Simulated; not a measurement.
# Ag3SI: complex band structure, part 2 of 3

How good a tunnel barrier is Ag3SI, and along which direction does it leak most?

PBE DFT, plane waves, PAW files (the session's first sound run).

So far, gap on path (eV): step 2 (band edges) 0.310.

## (5) Band edges at another level

The geometry of step 2 again, with the functional changed.

Total energies of two functionals don't compare.

This step: PBEsol DFT, plane waves, PAW files.

The edges again with PBEsol, at the same atoms.

input.yaml

```yaml
crystal:
  lattice:
    - [3.56580802, 2.0587202202, 2.8349759233]
    - [-3.56580802, 2.0587202202, 2.8349759233]
    - [0.0, -4.1174404405, 2.8349759233]
  atoms:
    - { symbol: Ag, position: [0.078034, 0.5, 0.921966] }
    - { symbol: Ag, position: [0.921966, 0.078034, 0.5] }
    - { symbol: Ag, position: [0.5, 0.921966, 0.078034] }
    - { symbol: S, position: [0.0, 0.0, 0.0] }
    - { symbol: I, position: [0.5, 0.5, 0.5] }
kpoints:
  mp_grid: { grid: [5, 5, 5] }
  band_path: { path: [VBM, CBM], npoints: 30 }
scf:
  occupations: { method: fixed }
hamiltonian:
  xc: pbesol
output:
  eigenvalues: true
```

Started as:

```bash
dft run input.yaml --threads 2 --pin off --max-ram 4096MiB --backend cpu --events-out ev --progress --plain --runs-dir out
```

Numbers of over 12 decimals in the logs are rounded to 6 here.

The log of the run:

```text
[...]
Crystal: 5 atoms, lattice volume = 124.869 Å³
Basis set: ecut = 420 eV, 2463 PW (Γ)
Bands: 48, of which v1, the nominal top of the filled ones, is band 40 counted from 1 (39 counted from 0)
Symmetry: 6 space group operations
[...]
k-points: 19 of 125 (time reversal used)
[...]
SCF iter   1: F=—  HF=-30884.013205 eV  |F-HF|=—  |Δ(HF+E_count)|=         —  Δρ=7.12e-3  dr2=7.69e-2  ethr=1.77e-3  ⟨swp⟩=5.5  Hψ=2920  notcnv=0  defer=108
[...]
SCF iter   7: F=-30883.992062 eV  HF=-30883.992062 eV  |F-HF|=1.35e-9  |Δ(HF+E_count)|=   3.50e-7  Δρ=4.66e-6  dr2=3.57e-8  ethr=1.25e-10  ⟨swp⟩=11.4  Hψ=3989  notcnv=0
SCF 1 converged in 7 iterations: F = -30883.992062 eV  dr2 = 3.57e-8
[...]
NSCF: frozen V_eff on 32 k-points
[...]
SCF converged after 7 iterations
Free energy (F): -30883.992062 eV
[...]
Internal energy: -30883.992062 eV  (E = F + TS)
E sigma→0 (E₀):  -30883.992062 eV
Fermi energy:    9.060751 eV
[...]
--- Band table (eV; the first three rows and the last of 19) ---
  k-point 0: bands = [... 36 lower, 6.9794, 8.0077, 8.4010, 8.4010, 9.2721, 11.0846, 11.0846, 15.9322, ... 4 higher]
  k-point 1: bands = [... 36 lower, 7.0637, 7.7503, 8.1334, 8.3758, 10.3267, 11.2377, 11.8389, 14.7798, ... 4 higher]
  k-point 2: bands = [... 36 lower, 7.4879, 7.7374, 7.9616, 8.0972, 11.6492, 11.7641, 12.8903, 13.3917, ... 4 higher]
  k-point 18: bands = [... 36 lower, 6.7042, 7.6765, 8.0824, 8.3874, 12.6510, 13.1952, 13.7803, 14.0107, ... 4 higher]
```

Run time: 43 s. Hardware: 2 threads of Intel Xeon 6975P-C (Granite Rapids), shared host; peak memory 0.45 GiB.

Numbers from this step:

- free energy: -30883.9921 eV
- Fermi energy: 9.061 eV
- gap on the k-mesh: 0.2114 eV
- gap on path: 0.2075 eV, by band count; negative where bands overlap
- direct gap on path: 0.8325 eV

Electronic bands along the path, in eV, zero at the Fermi level (highest filled level under fixed occupations); v1 is the highest filled band, c1 the lowest empty one:

```
  point     v4     v3     v2     v1    c1    c2    c3    c4
    VBM  -2.06  -1.29  -0.82   0.00  2.28  3.40  3.50  4.40
halfway  -1.92  -1.42  -0.98  -0.21  1.05  2.33  2.53  5.76
    CBM  -2.08  -1.05  -0.66  -0.66  0.21  2.02  2.02  6.87
```

The searched edges give 0.207 eV, against 0.211 eV on the mesh.

## (6) Complex bands at another level

This step: PBEsol DFT, plane waves, PAW files; complex bands by layer matching along the plane's normal.

The complex bands at that level, over its own gap, at (0, 0) and (-0.2135, -0.2135).

input.yaml

```yaml
crystal:
  lattice:
    - [4.9990403345, 0.0, 0.0]
    - [-0.0879307578, 4.9982669445, 0.0]
    - [0.0879307578, 0.0894912632, 4.997465734]
  atoms:
    - { symbol: Ag, position: [0.5, 0.078034, 0.078034] }
    - { symbol: Ag, position: [0.921966, 0.5, 0.921966] }
    - { symbol: Ag, position: [0.078034, 0.921966, 0.5] }
    - { symbol: S, position: [0.0, 0.0, 0.0] }
    - { symbol: I, position: [0.5, 0.5, 0.5] }
kpoints:
  mp_grid: { grid: [5, 5, 5] }
scf:
  occupations: { method: fixed }
hamiltonian:
  xc: pbesol
output:
  eigenvalues: true
  transmission:
    leads: [[0, 0]]
    kpoints: [[0.0, 0.0], [-0.2135, -0.2135]]
    e_range: [-1.0, 1.21]
    de: 0.05
```

The log of the run:

```text
[...]
Crystal: 5 atoms, lattice volume = 124.869 Å³
Basis set: ecut = 420 eV, 2463 PW (Γ)
Bands: 48, of which v1, the nominal top of the filled ones, is band 40 counted from 1 (39 counted from 0)
Symmetry: 6 space group operations
[...]
k-points: 19 of 125 (time reversal used)
[...]
SCF iter   1: F=—  HF=-30884.013233 eV  |F-HF|=—  |Δ(HF+E_count)|=         —  Δρ=7.12e-3  dr2=7.70e-2  ethr=1.77e-3  ⟨swp⟩=5.5  Hψ=2923  notcnv=0  defer=107
[...]
SCF iter   7: F=-30883.992062 eV  HF=-30883.992062 eV  |F-HF|=4.04e-10  |Δ(HF+E_count)|=   3.50e-7  Δρ=4.60e-6  dr2=3.41e-8  ethr=1.25e-10  ⟨swp⟩=11.4  Hψ=4044  notcnv=0
SCF 1 converged in 7 iterations: F = -30883.992062 eV  dr2 = 3.41e-8
[...]
transmission: 7 of 14 steps passed
transmission: 14 of 14 steps passed
SCF converged after 7 iterations
Free energy (F): -30883.992062 eV
[...]
Internal energy: -30883.992062 eV  (E = F + TS)
E sigma→0 (E₀):  -30883.992062 eV
Fermi energy:    9.060749 eV
[...]
--- Band table (eV; the first three rows and the last of 19) ---
  k-point 0: bands = [... 36 lower, 6.9794, 8.0077, 8.4010, 8.4010, 9.2721, 11.0846, 11.0846, 15.9322, ... 4 higher]
  k-point 1: bands = [... 36 lower, 7.0637, 7.7503, 8.1334, 8.3757, 10.3267, 11.2377, 11.8389, 14.7798, ... 4 higher]
  k-point 2: bands = [... 36 lower, 7.4879, 7.7374, 7.9616, 8.0972, 11.6492, 11.7641, 12.8903, 13.3917, ... 4 higher]
  k-point 18: bands = [... 36 lower, 6.7741, 7.3266, 8.3931, 8.4269, 13.0163, 13.1137, 13.5128, 13.5887, ... 4 higher]
--- Transmission ---
  basis      : 221 plane waves across, 7 finite elements along
  points     : 2, as listed
[...]
crystal 0  : Ag3S1I1, at the sites [0, 0], period 4.9975 Å: whole cells are its period
[...]
channels       : 0.000000e0 a spin
[...]
slowest decay  : 0.0582 /Å at (0.0000, 0.0000)
```

It took 42 s on 2 threads; peak memory 0.76 GiB.

This step gave:

| Property | Result |
| --- | --- |
| level to which the leads are filled | 0.1057 eV from the Fermi level |
| decay constant at the filling level, zone centre | 0.05816 Å⁻¹ |
| decay constant at the filling level, slowest listed point | 0.0582 Å⁻¹ |

K parallel (0, 0); values up to 1.5 1/Å, a degenerate pair printed once or twice; energies at which all values exceed this have no row. Im kz of the slowest decaying states against energy, zero at the highest filled level on the SCF mesh:

```
energy (eV)  decay 1 (Å⁻¹)  decay 2 (Å⁻¹)  decay 3 (Å⁻¹)  decay 4 (Å⁻¹)
     -1.000          0.137          0.290          0.379          0.538
     -0.900          0.237          0.372          0.546          0.737
     -0.800          0.304          0.358          0.553          0.744
     -0.750          0.327          0.350          0.557          0.748
     -0.650          0.325          0.363          0.565          0.755
     -0.550          0.113          0.229          0.390          0.573
     -0.450         0.0990          0.294          0.413          0.580
     -0.400         0.0995          0.314          0.423          0.583
     -0.300         0.0990          0.344          0.441          0.590
     -0.200         0.0954          0.366          0.457          0.596
     -0.100         0.0881          0.384          0.471          0.602
     -0.050         0.0830          0.392          0.478          0.605
      0.000         0.0765          0.399          0.484          0.607
      0.050         0.0685          0.406          0.490          0.610
      0.150         0.0441          0.418          0.501          0.614
      0.250          0.428          0.511          0.618          0.806
      0.300          0.404          0.462          0.516          0.620
      0.400          0.370          0.514          0.526          0.623
      0.500          0.350          0.535          0.549          0.626
      0.600          0.334          0.545          0.579          0.628
      0.650          0.326          0.550          0.593          0.629
      0.750          0.312          0.560          0.619          0.631
      0.850          0.299          0.571          0.632          0.644
      0.950          0.285          0.584          0.633          0.668
      1.000          0.278          0.592          0.633          0.680
      1.100          0.265          0.610          0.634          0.702
      1.200          0.250          0.631          0.634          0.717
```

K parallel (0, 0). The Re kz of states that move upwards by energy, zero at the highest filled level on the SCF mesh:

```
energy (eV)  channel 1 (Å⁻¹)  channel 2 (Å⁻¹)
     -1.000           -0.530           -0.385
     -0.900           -0.456           -0.194
     -0.850           -0.416           -0.129
     -0.750           -0.327          -0.0612
     -0.700           -0.271          -0.0306
     -0.600                -                -
     -0.550                -                -
     -0.450                -                -
     -0.400                -                -
     -0.300                -                -
     -0.250                -                -
     -0.150                -                -
     -0.100                -                -
      0.000                -                -
      0.050                -                -
      0.150                -                -
      0.200                -                -
      0.300           0.0562                -
      0.350           0.0715                -
      0.450           0.0969                -
      0.500            0.108                -
      0.600            0.129                -
      0.650            0.140                -
      0.750            0.159                -
      0.800            0.168                -
      0.900            0.187                -
      0.950            0.196                -
      1.050            0.214                -
      1.100            0.222                -
      1.200            0.240                -
```

K parallel (-0.2135, -0.2135); values up to 1.5 1/Å, a degenerate pair printed once or twice; energies at which all values exceed this have no row. Table of Im kz of the slowest decaying states by energy, zero at the highest filled level on the SCF mesh:

```
energy (eV)  decay 1 (Å⁻¹)  decay 2 (Å⁻¹)  decay 3 (Å⁻¹)  decay 4 (Å⁻¹)
     -1.000         0.0962          0.209          0.368          0.597
     -0.900         0.0848          0.217          0.371          0.571
     -0.800          0.142          0.215          0.371          0.546
     -0.650          0.174          0.187          0.367          0.511
     -0.550          0.123          0.192          0.361          0.489
     -0.450         0.0847          0.240          0.350          0.468
     -0.350          0.204          0.280          0.332          0.447
     -0.250          0.259          0.311          0.320          0.427
     -0.100          0.244          0.353          0.363          0.394
      0.000          0.258          0.375          0.377          0.381
      0.100          0.159          0.286          0.365          0.390
      0.200          0.211          0.310          0.355          0.401
      0.300          0.245          0.330          0.346          0.411
      0.450          0.283          0.331          0.355          0.417
      0.550          0.303          0.320          0.368          0.420
      0.650          0.306          0.322          0.380          0.420
      0.750          0.289          0.342          0.390          0.419
      0.850          0.270          0.360          0.399          0.417
      1.000          0.243          0.374          0.408          0.412
      1.100          0.226          0.373          0.402          0.418
      1.200          0.208          0.363          0.397          0.422
```

K parallel (-0.2135, -0.2135). Table of Re kz of states that move upwards by energy, zero at the highest filled level on the SCF mesh:

```
energy (eV)  channel 1 (Å⁻¹)  channel 2 (Å⁻¹)
     -1.000            0.195                -
     -0.950            0.219                -
     -0.900            0.241                -
     -0.800            0.289                -
     -0.750            0.314                -
     -0.700            0.342                -
     -0.650            0.372                -
     -0.600            0.406                -
     -0.500           -0.218            0.508
     -0.450           -0.116                -
     -0.400          -0.0684                -
     -0.350          -0.0332                -
     -0.300         -0.00274                -
     -0.250           0.0258                -
     -0.150           0.0839                -
     -0.100            0.118                -
     -0.050            0.160                -
      0.000            0.244                -
      0.050                -                -
      0.150                -                -
      0.200                -                -
      0.250                -                -
      0.300                -                -
      0.350                -                -
      0.450                -                -
      0.500                -                -
      0.550                -                -
      0.600                -                -
      0.650                -                -
      0.700                -                -
      0.800                -                -
      0.850                -                -
      0.900                -                -
      0.950                -                -
      1.000                -                -
      1.100                -                -
      1.150                -                -
      1.200                -                -
```

At the listed wavevectors the last open channel is at +0.00 eV and the next at +0.25 eV on the grid. At +0.10 eV, the grid energy nearest the filling level (the middle of the gap on the SCF mesh), the slowest state at the listed wavevectors decays with κ = 0.0582 Å⁻¹, its amplitude falling by e over 17 Å; the first such run, plane (101), gave 0.0724 Å⁻¹ over as many of its listed wavevectors.

(Part 2 of 3 ends here.)

[Logs are printed without paths, hosts, clocks, repeated set-up lines and the standing remarks that a program may print on its own settings, such as how far it seeks lower states.]

[Hosts, paths, dates, database ids (printed as entryN), source tags and the programs' standing remarks are cut or masked in the printed files.]
